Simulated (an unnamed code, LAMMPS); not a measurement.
## Site preference of a vacancy of Cd in amorphous Zn21Cd9Te14Se16 (60 atoms)

Aim: make a vacancy of Cd at several sites of amorphous Zn21Cd9Te14Se16 (60 atoms), relax each, and compare their energies.

Calculated with the unnamed code; Kohn-Sham DFT, r2SCAN, PAW (set soft_1), plane waves.

## (1) Starting point

The cell holds 60 atoms: 21 Zn, 9 Cd, 14 Te and 16 Se. Its edges and angles: a = 11.979 Å, b = 11.979 Å, c = 11.979 Å, α = 90.0°, β = 90.0°, γ = 90.0°. 60 atoms (21 Zn, 9 Cd, 14 Te, 16 Se) placed at random at 5.25 g/cm³, melted at 2500 K for 10 ps at fixed volume with the Stillinger-Weber II-VI potential (Zhou et al., Phys. Rev. B 88, 085309 (2013)). Quenched from 2500 K to 300 K at 10 K/ps and fixed volume, annealed at 900 K for 20 ps, held 5 ps, then minimised at fixed cell.

Limits known from the start: The quench rate of 10 K/ps is many orders above laboratory rates, so the cell is likely richer in defects and strain than a real sample. The network of bonds at the start is that of the classical potential that made the cell, and needn't be the one that DFT or experiment would give. The Brillouin zone is sampled at Γ only, in a cell whose shortest periodic width is 12 Å. The levels lack spin–orbit coupling, which is large for the heavy elements here.

## (2) Single point at the start

A single point comes first, to see the forces before anything moves.

input.yaml

```yaml
crystal:
  lattice:
    - [11.979, 0.0, 0.0]
    - [0.0, 11.979, 0.0]
    - [0.0, 0.0, 11.979]
  atoms:
    - { symbol: Zn, position: [0.68766, 0.22013, 0.2002] }
    - { symbol: Zn, position: [0.82504, 0.91618, 0.71492] }
    - { symbol: Zn, position: [0.5569, 0.7127, 0.8483] }
    - { symbol: Zn, position: [0.86704, 0.40751, 0.40801] }
    - { symbol: Zn, position: [0.4825, 0.13152, 0.42475] }
    - { symbol: Zn, position: [0.00732, 0.16292, 0.22628] }
    - { symbol: Zn, position: [0.87186, 0.71614, 0.19872] }
    - { symbol: Zn, position: [0.6971, 0.20061, 0.6088] }
    - { symbol: Zn, position: [0.04267, 0.79735, 0.49095] }
    - { symbol: Zn, position: [0.7646, 0.9691, 0.38562] }
    - { symbol: Zn, position: [0.39621, 0.77177, 0.40164] }
    - { symbol: Zn, position: [0.02143, 0.12118, 0.5539] }
    - { symbol: Zn, position: [0.21696, 0.58259, 0.64107] }
    - { symbol: Zn, position: [0.52596, 0.92508, 0.16124] }
    - { symbol: Zn, position: [0.50248, 0.46133, 0.52016] }
    - { symbol: Zn, position: [0.92769, 0.44542, 0.07398] }
    - { symbol: Zn, position: [0.83871, 0.92492, 0.06412] }
    - { symbol: Zn, position: [0.2138, 0.34135, 0.40507] }
    - { symbol: Zn, position: [0.00918, 0.59695, 0.71802] }
    - { symbol: Zn, position: [0.94297, 0.19091, 0.8819] }
    - { symbol: Zn, position: [0.71575, 0.68792, 0.50455] }
    - { symbol: Cd, position: [0.38138, 0.90282, 0.60311] }
    - { symbol: Cd, position: [0.25778, 0.54972, 0.95222] }
    - { symbol: Cd, position: [0.17671, 0.53522, 0.29606] }
    - { symbol: Cd, position: [0.39633, 0.27443, 0.11946] }
    - { symbol: Cd, position: [0.617, 0.11273, 0.8843] }
    - { symbol: Cd, position: [0.14188, 0.88904, 0.8349] }
    - { symbol: Cd, position: [0.19081, 0.02531, 0.25406] }
    - { symbol: Cd, position: [0.56189, 0.57553, 0.17859] }
    - { symbol: Cd, position: [0.30625, 0.25508, 0.74433] }
    - { symbol: Te, position: [0.57548, 0.5114, 0.73132] }
    - { symbol: Te, position: [0.02817, 0.59426, 0.942] }
    - { symbol: Te, position: [0.76016, 0.31577, 0.80419] }
    - { symbol: Te, position: [0.631, 0.82216, 0.66438] }
    - { symbol: Te, position: [0.32346, 0.83163, 0.18473] }
    - { symbol: Te, position: [0.65716, 0.76851, 0.06183] }
    - { symbol: Te, position: [0.70812, 0.40236, 0.07129] }
    - { symbol: Te, position: [0.11235, 0.12004, 0.7591] }
    - { symbol: Te, position: [0.32784, 0.72815, 0.78285] }
    - { symbol: Te, position: [0.16966, 0.97308, 0.47756] }
    - { symbol: Te, position: [0.64432, 0.30765, 0.41644] }
    - { symbol: Te, position: [0.48516, 0.11274, 0.66929] }
    - { symbol: Te, position: [0.83245, 0.51812, 0.60264] }
    - { symbol: Te, position: [0.05206, 0.8375, 0.06257] }
    - { symbol: Se, position: [0.33404, 0.59953, 0.14765] }
    - { symbol: Se, position: [0.81757, 0.02486, 0.88887] }
    - { symbol: Se, position: [0.54541, 0.11919, 0.08854] }
    - { symbol: Se, position: [0.02165, 0.26581, 0.40744] }
    - { symbol: Se, position: [0.82958, 0.05261, 0.56314] }
    - { symbol: Se, position: [0.99623, 0.80104, 0.69178] }
    - { symbol: Se, position: [0.5554, 0.94437, 0.36713] }
    - { symbol: Se, position: [0.5458, 0.62667, 0.39912] }
    - { symbol: Se, position: [0.03161, 0.27161, 0.05059] }
    - { symbol: Se, position: [0.8274, 0.0668, 0.21555] }
    - { symbol: Se, position: [0.85689, 0.78858, 0.39126] }
    - { symbol: Se, position: [0.32193, 0.19616, 0.30752] }
    - { symbol: Se, position: [0.30719, 0.40562, 0.5794] }
    - { symbol: Se, position: [0.95549, 0.53015, 0.25632] }
    - { symbol: Se, position: [0.20995, 0.67583, 0.45738] }
    - { symbol: Se, position: [0.26232, 0.3301, 0.9541] }
kpoints:
  mp_grid: { grid: [1, 1, 1] }
hamiltonian:
  xc: r2scan
  pseudopotentials: { kind: paw, paw: { folder: soft_1 } }
scf:
  occupations: { method: fermi_dirac, width: 0.05 }
output:
  forces: true
```

The run is started by

```sh
$ dft run input.yaml --threads 4 --pin off --max-ram 15872MiB --backend cpu --events-out ev --progress --plain --runs-dir out
```

Log:

```text
Engine: dft, aarch64-unknown-linux-gnu
Pseudopotentials: kind: paw
Pseudopotential: Zn, paw, valence charge 12, recommended cutoff 500 eV (meta_gga), soft_1/Zn.paw
Pseudopotential: Cd, paw, valence charge 20, recommended cutoff 500 eV (meta_gga), soft_1/Cd.paw
Pseudopotential: Te, paw, valence charge 16, recommended cutoff 500 eV (meta_gga), soft_1/Te.paw
Pseudopotential: Se, paw, valence charge 16, recommended cutoff 500 eV (meta_gga), soft_1/Se.paw
[... 6 lines on functional and potentials left out ...]
Crystal: 60 atoms, lattice volume = 1718.944 Å³
Basis set: ecut = 500 eV, 43723 PW (Γ), exchange–correlation on 360×360×360 points (64 copies of the dense FFT grid, shifted against one another)
Bands: 516, of which v1, the nominal top of the filled ones, is band 456 counted from 1 (455 counted from 0)
Symmetry: 1 space group operations
Space group: P1 (ITA 1), of the structure as read, at distance tolerance 1.2e-4 Å
k-points: 1
[... 13 lines on functional and potentials left out ...]
Initial density: superposition of atomic densities (chi_scale 0.1, normalization cell, long waves kept (reshape's long-wave potential 0.52 eV rms))
Initial wavefunctions: pseudopotential atomic-orbital guess
Functional: x = r2scan, c = r2scan; τ floored in thin density (d = 2e-4 eV/Å³)
SCF iter   1: F=—  HF=-329871.632208 eV  |F-HF|=—  |Δ(HF+E_count)|=         —  Δρ=5.26e-2  dr2=1.04e2  dr2_τ=2.75e-1  ethr=3.10e-3  ⟨swp⟩=6.0  Hψ=2093  notcnv=0  defer=38
preconditioner: auto → LDOS  [insulator: Δε(μ)=0.233 eV  Ē_g=10.537 eV  σ=0.050 eV  W_gap=0.82  n_scr=436 (ndim 8)  ℏωp=20.8 eV  f_vac=0.118  D(μ)=7.36/eV (n_scr^D=18)  ε∞_Penn≈4.9  β→1.0]
SCF iter   2: F=—  HF=-329884.298612 eV  |F-HF|=—  |Δ(HF+E_count)|=    1.27e1  Δρ=6.30e-2  dr2=1.37e2  dr2_τ=1.33e0  ethr=3.10e-3  ⟨swp⟩=5.0  Hψ=1128  notcnv=0  defer=44
SCF iter   3: F=—  HF=-329856.004988 eV  |F-HF|=—  |Δ(HF+E_count)|=    2.83e1  Δρ=1.13e-2  dr2=8.18e0  dr2_τ=6.70e-2  ethr=3.10e-3  ⟨swp⟩=3.0  Hψ=1078  notcnv=0  defer=46
SCF iter   4: F=—  HF=-329854.895089 eV  |F-HF|=—  |Δ(HF+E_count)|=    1.11e0  Δρ=6.00e-3  dr2=6.54e-1  dr2_τ=1.04e-2  ethr=8.97e-4  ⟨swp⟩=3.0  Hψ=886  notcnv=0  defer=46
SCF iter   5: F=—  HF=-329854.797489 eV  |F-HF|=—  |Δ(HF+E_count)|=   9.76e-2  Δρ=2.88e-3  dr2=1.98e-1  dr2_τ=1.97e-3  ethr=7.17e-5  ⟨swp⟩=3.0  Hψ=741  notcnv=0  defer=46
SCF iter   6: F=—  HF=-329854.776784 eV  |F-HF|=—  |Δ(HF+E_count)|=   2.07e-2  Δρ=1.12e-3  dr2=4.50e-2  dr2_τ=4.34e-4  ethr=2.17e-5  ⟨swp⟩=2.0  Hψ=754  notcnv=0  defer=46
SCF iter   7: F=—  HF=-329854.774824 eV  |F-HF|=—  |Δ(HF+E_count)|=   1.96e-3  Δρ=6.01e-4  dr2=1.47e-2  dr2_τ=6.68e-5  ethr=4.93e-6  ⟨swp⟩=2.0  Hψ=701  notcnv=0  defer=46
SCF iter   8: F=—  HF=-329854.773958 eV  |F-HF|=—  |Δ(HF+E_count)|=   8.66e-4  Δρ=3.88e-4  dr2=7.40e-3  dr2_τ=1.89e-5  ethr=1.61e-6  ⟨swp⟩=2.0  Hψ=666  notcnv=0  defer=46
SCF iter   9: F=—  HF=-329854.773273 eV  |F-HF|=—  |Δ(HF+E_count)|=   6.85e-4  Δρ=2.49e-4  dr2=2.88e-3  dr2_τ=1.25e-5  ethr=8.12e-7  ⟨swp⟩=2.0  Hψ=666  notcnv=0  defer=46
SCF iter  10: F=—  HF=-329854.772849 eV  |F-HF|=—  |Δ(HF+E_count)|=   4.24e-4  Δρ=1.29e-4  dr2=9.09e-4  dr2_τ=3.09e-6  ethr=3.16e-7  ⟨swp⟩=2.0  Hψ=666  notcnv=0  defer=46
SCF iter  11: F=—  HF=-329854.772807 eV  |F-HF|=—  |Δ(HF+E_count)|=   4.16e-5  Δρ=8.35e-5  dr2=3.06e-4  dr2_τ=1.34e-6  ethr=9.97e-8  ⟨swp⟩=2.0  Hψ=656  notcnv=0  defer=46
SCF iter  12: F=—  HF=-329854.772770 eV  |F-HF|=—  |Δ(HF+E_count)|=   3.73e-5  Δρ=4.74e-5  dr2=1.04e-4  dr2_τ=3.62e-7  ethr=3.36e-8  ⟨swp⟩=2.0  Hψ=654  notcnv=0  defer=46
SCF iter  13: F=—  HF=-329854.772720 eV  |F-HF|=—  |Δ(HF+E_count)|=   4.94e-5  Δρ=3.24e-5  dr2=3.83e-5  dr2_τ=1.83e-7  ethr=1.14e-8  ⟨swp⟩=2.0  Hψ=712  notcnv=0  defer=46
SCF iter  14: F=—  HF=-329854.773451 eV  |F-HF|=—  |Δ(HF+E_count)|=   7.31e-4  Δρ=1.63e-5  dr2=1.21e-5  dr2_τ=4.61e-8  ethr=4.20e-9  ⟨swp⟩=2.0  Hψ=666  notcnv=0  defer=46
SCF iter  15: F=—  HF=-329854.773450 eV  |F-HF|=—  |Δ(HF+E_count)|=   7.10e-7  Δρ=1.11e-5  dr2=5.16e-6  dr2_τ=1.85e-8  ethr=1.32e-9  ⟨swp⟩=2.0  Hψ=666  notcnv=0  defer=46
SCF iter  16: F=—  HF=-329854.773450 eV  |F-HF|=—  |Δ(HF+E_count)|=   2.89e-7  Δρ=7.11e-6  dr2=1.80e-6  dr2_τ=7.43e-9  ethr=5.66e-10  ⟨swp⟩=2.0  Hψ=712  notcnv=0  defer=46
SCF iter  17: F=—  HF=-329854.773450 eV  |F-HF|=—  |Δ(HF+E_count)|=   1.59e-7  Δρ=3.03e-6  dr2=3.67e-7  dr2_τ=1.79e-9  ethr=1.98e-10  ⟨swp⟩=2.0  Hψ=726  notcnv=0  defer=46
SCF iter  18: F=—  HF=-329854.773450 eV  |F-HF|=—  |Δ(HF+E_count)|=   2.53e-8  Δρ=2.06e-6  dr2=1.64e-7  dr2_τ=6.26e-10  ethr=4.02e-11  ⟨swp⟩=2.0  Hψ=668  notcnv=0  defer=46
SCF iter  19: F=-329854.773450 eV  HF=-329854.773450 eV  |F-HF|=5.59e-8  |Δ(HF+E_count)|=   6.87e-9  Δρ=1.46e-6  dr2=6.87e-8  dr2_τ=2.72e-10  ethr=1.10e-11  ⟨swp⟩=4.0  Hψ=1556  notcnv=0
SCF 1 converged in 19 iterations: F = -329854.773450 eV  dr2 = 6.87e-8
  greatest PAW one-centre occupation: 1.002 electrons in one spin orbital (limit 2), on the Cd atom at site 27 (counted from 0), in its partial waves of l = 0
SCF converged after 19 iterations
Free energy (F): -329854.773450 eV
Harris-Foulkes:  -329854.773450 eV  (|F-HF|=5.59e-8)
Internal energy: -329854.620869 eV  (E = F + TS)
E sigma→0 (E₀):  -329854.697160 eV
Entropy (-TS):   -0.152580 eV (-2.543 meV/atom)
Fermi energy:    6.916942 eV
--- Per-component energies (eV) ---
  E_band       = -15915.209402
  E_kinetic    = 11175.800458
  E_local      = -158343.921084  (includes V_loc(G=0)·N_el)
  E_nonlocal   = 13708.766202
  E_hartree    = 73280.402559
  E_xc         = -5645.836823
  E_vxc        = -6052.710712  (∫ρ·V_xc dr)
  E_paw        = -177357.565315  (= ΣΔE_a)
  E_vpaw       = -23319.973062  (= ΣTr[D̂ρ^β])
  E_aug_tail   = 0.001801  (compensation charges beyond the density's cutoff)
  E_vtau       = 356.028674  (kinetic-family band-sum trace: ∫τ·v_τ [+ j·A + Jᵃ·Aᵃ] dr)
  E_ewald      = -86639.102901
  E_core_change = -33.165767  (= ΣΔE_core)
  E_smearing   = -0.152580  (= −TS)
  E_closure    = -0.000000  (closes the sum)
  Σ components = -329854.773450   (vs F -329854.773450, Δ=0.00e0)
--- Forces (eV/Å), atoms counted from 1 ---
  atom   1  Zn     0.34334132     0.26296983    -0.33919760
  atom   2  Zn    -0.03178625    -0.22327191    -0.02226287
  atom   3  Zn     0.13954558    -0.11710796    -0.52624282
  atom   4  Zn     0.22139132     0.33928767     0.34583239
  atom   5  Zn     0.19321461    -0.17471951    -0.25307972
  atom   6  Zn    -0.19232775     0.35577221    -0.56149451
  atom   7  Zn     0.30056597    -0.02801858     0.16318540
  atom   8  Zn     0.27052791     0.32244140     0.45398740
  atom   9  Zn    -0.05120578     0.07977143     0.04028544
  atom  10  Zn    -0.10090741     0.06137025     0.05129633
  atom  11  Zn    -0.06544038    -0.05363086    -0.59303024
  atom  12  Zn     0.15493444    -0.19724876     0.15828758
  atom  13  Zn    -0.11992771    -0.14864064    -0.00759760
  atom  14  Zn    -0.24473352    -0.07525935     0.24440627
[...]
atom  59  Se    -0.05199518     0.19440892     0.30565088
  atom  60  Se     1.27032170     0.23595347    -0.44313195
  max |Σ_I F_I| component: 1.79e-5 eV/Å
```

Elapsed: 1.9 min, on 4 threads of Arm Neoverse V1, shared host; peak memory 5.2 GiB.

The r.m.s. force at the start is 0.35 eV/Å.

[end of part 1 of 3]

[Logs are printed without paths, hosts, clocks, repeated set-up lines and the standing remarks that a program may print on its own settings, such as how far it seeks lower states.]

[Hosts, paths, dates, database ids (printed as entryN), source tags and the programs' standing remarks are cut or masked in the printed files.]
